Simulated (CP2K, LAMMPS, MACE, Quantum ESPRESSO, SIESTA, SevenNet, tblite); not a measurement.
# Pressure against volume in a static frame of ionic liquid Pyr13+ BF4- from 450 K (128 atoms), QE, PBE+D3(BJ)

Density of this cell: 1.16 g/cm³. The cell holds 128 atoms: 32 C, 4 N, 72 H, 4 B and 16 F. Its edges and angles: a = 10.731 Å, b = 10.731 Å, c = 10.731 Å, α = 90.0°, β = 90.0°, γ = 90.0°. 4 Pyr13+, 4 BF4- placed at random, at 1.16 g/cm³; overlaps pushed apart, then 10 ps at 700 K with stiff harmonic cages for PF6 and BF4 with UFF radii; MMFF94 bonds, angles, torsions, charges and radii (Halgren, J. Comput. Chem. 17, 490 (1996)) in harmonic and 12-6 forms; charges of ions scaled by 0.8. Snapshot after 30 ps at 450 K and fixed volume. Then the atoms were relaxed with SevenNet 0 in the fixed cell.

Calculated with Quantum ESPRESSO 7.5: PBE+D3(BJ); plane waves, 90/360 Ry; k-points Γ. The unchanged cell has V0 = 9.6531 Å³ an atom and P0 = -0.937 GPa. It is scaled evenly, and SevenNet 0 relaxes the atoms at each volume before the single point.

| volume (Å³/atom) | pressure (GPa) |
| --- | --- |
| 9.0739 | -0.469 |
| 9.3635 | -0.698 |
| 9.9427 | ? |
| 10.232 | -1.243 |

**Question.** Fit a second-order expansion in ln V to the rows given and interpolate to the withheld row.

**Working.**

To second order in u = ln(V/V0), P = P0 − B u + ½ B B′ u², with B the bulk modulus at V0 and B′ its pressure derivative. So v = (P − P0)/u is a line in u, with intercept −B and slope ½ B B′.

| u | v (GPa) |
| --- | --- |
| -0.0618754 | -7.56844 |
| -0.0304592 | -7.85641 |
| 0.0582689 | -5.25151 |

With n = 3: mean u = -0.0113552, mean v = -6.89212, Σ(u − ū)² = 0.0077648, Σ(u − ū)(v − v̄) = 0.16682. Slope b = 0.16682 / 0.0077648 = 21.484; intercept a = v̄ − b ū = -6.6482.

So B = 6.65 GPa and B′ = 2b/B = 6.5. At the withheld volume u = 0.02956, v = a + b u = -6.013 GPa, and P = P0 + u v.

Prediction at 9.9427: -1.115 GPa. The run gave -1.164 GPa, so the fit is high by 0.049 GPa (4.2 % of the value).

B′ = 6.5 rests on three points, and the miss at the fourth puts it in doubt. Among the rows given, the largest miss of the fit is at 9.0739, by 0.025 GPa (3.3 % of the range of the table).

Limits: Static cells at zero temperature, with the cell shape held. The atoms follow SevenNet 0, not this level's own minimum.

Wall times in the study that this comes from, which may hold more runs than are used here (BH18C8NF4, 128 atoms), on shared hosts:

| program | run | level | k-mesh | hardware | runs | wall time |
| --- | --- | --- | --- | --- | --- | --- |
| Quantum ESPRESSO's pw.x | SCF | PBE+D3(BJ) | 1×1×1 | 4 MPI ranks of Arm Neoverse V1 | 5 | 87 s to 1.8 min each |

[Hosts, paths, dates, database ids (printed as entryN), source tags and the programs' standing remarks are cut or masked in the printed files.]

[The MMFF94 radii named for the starting cell were scaled by 0.96; in molecules described by MMFF94, hydrogen bound to N, O or S took a small fixed 12-6 site in their place.]
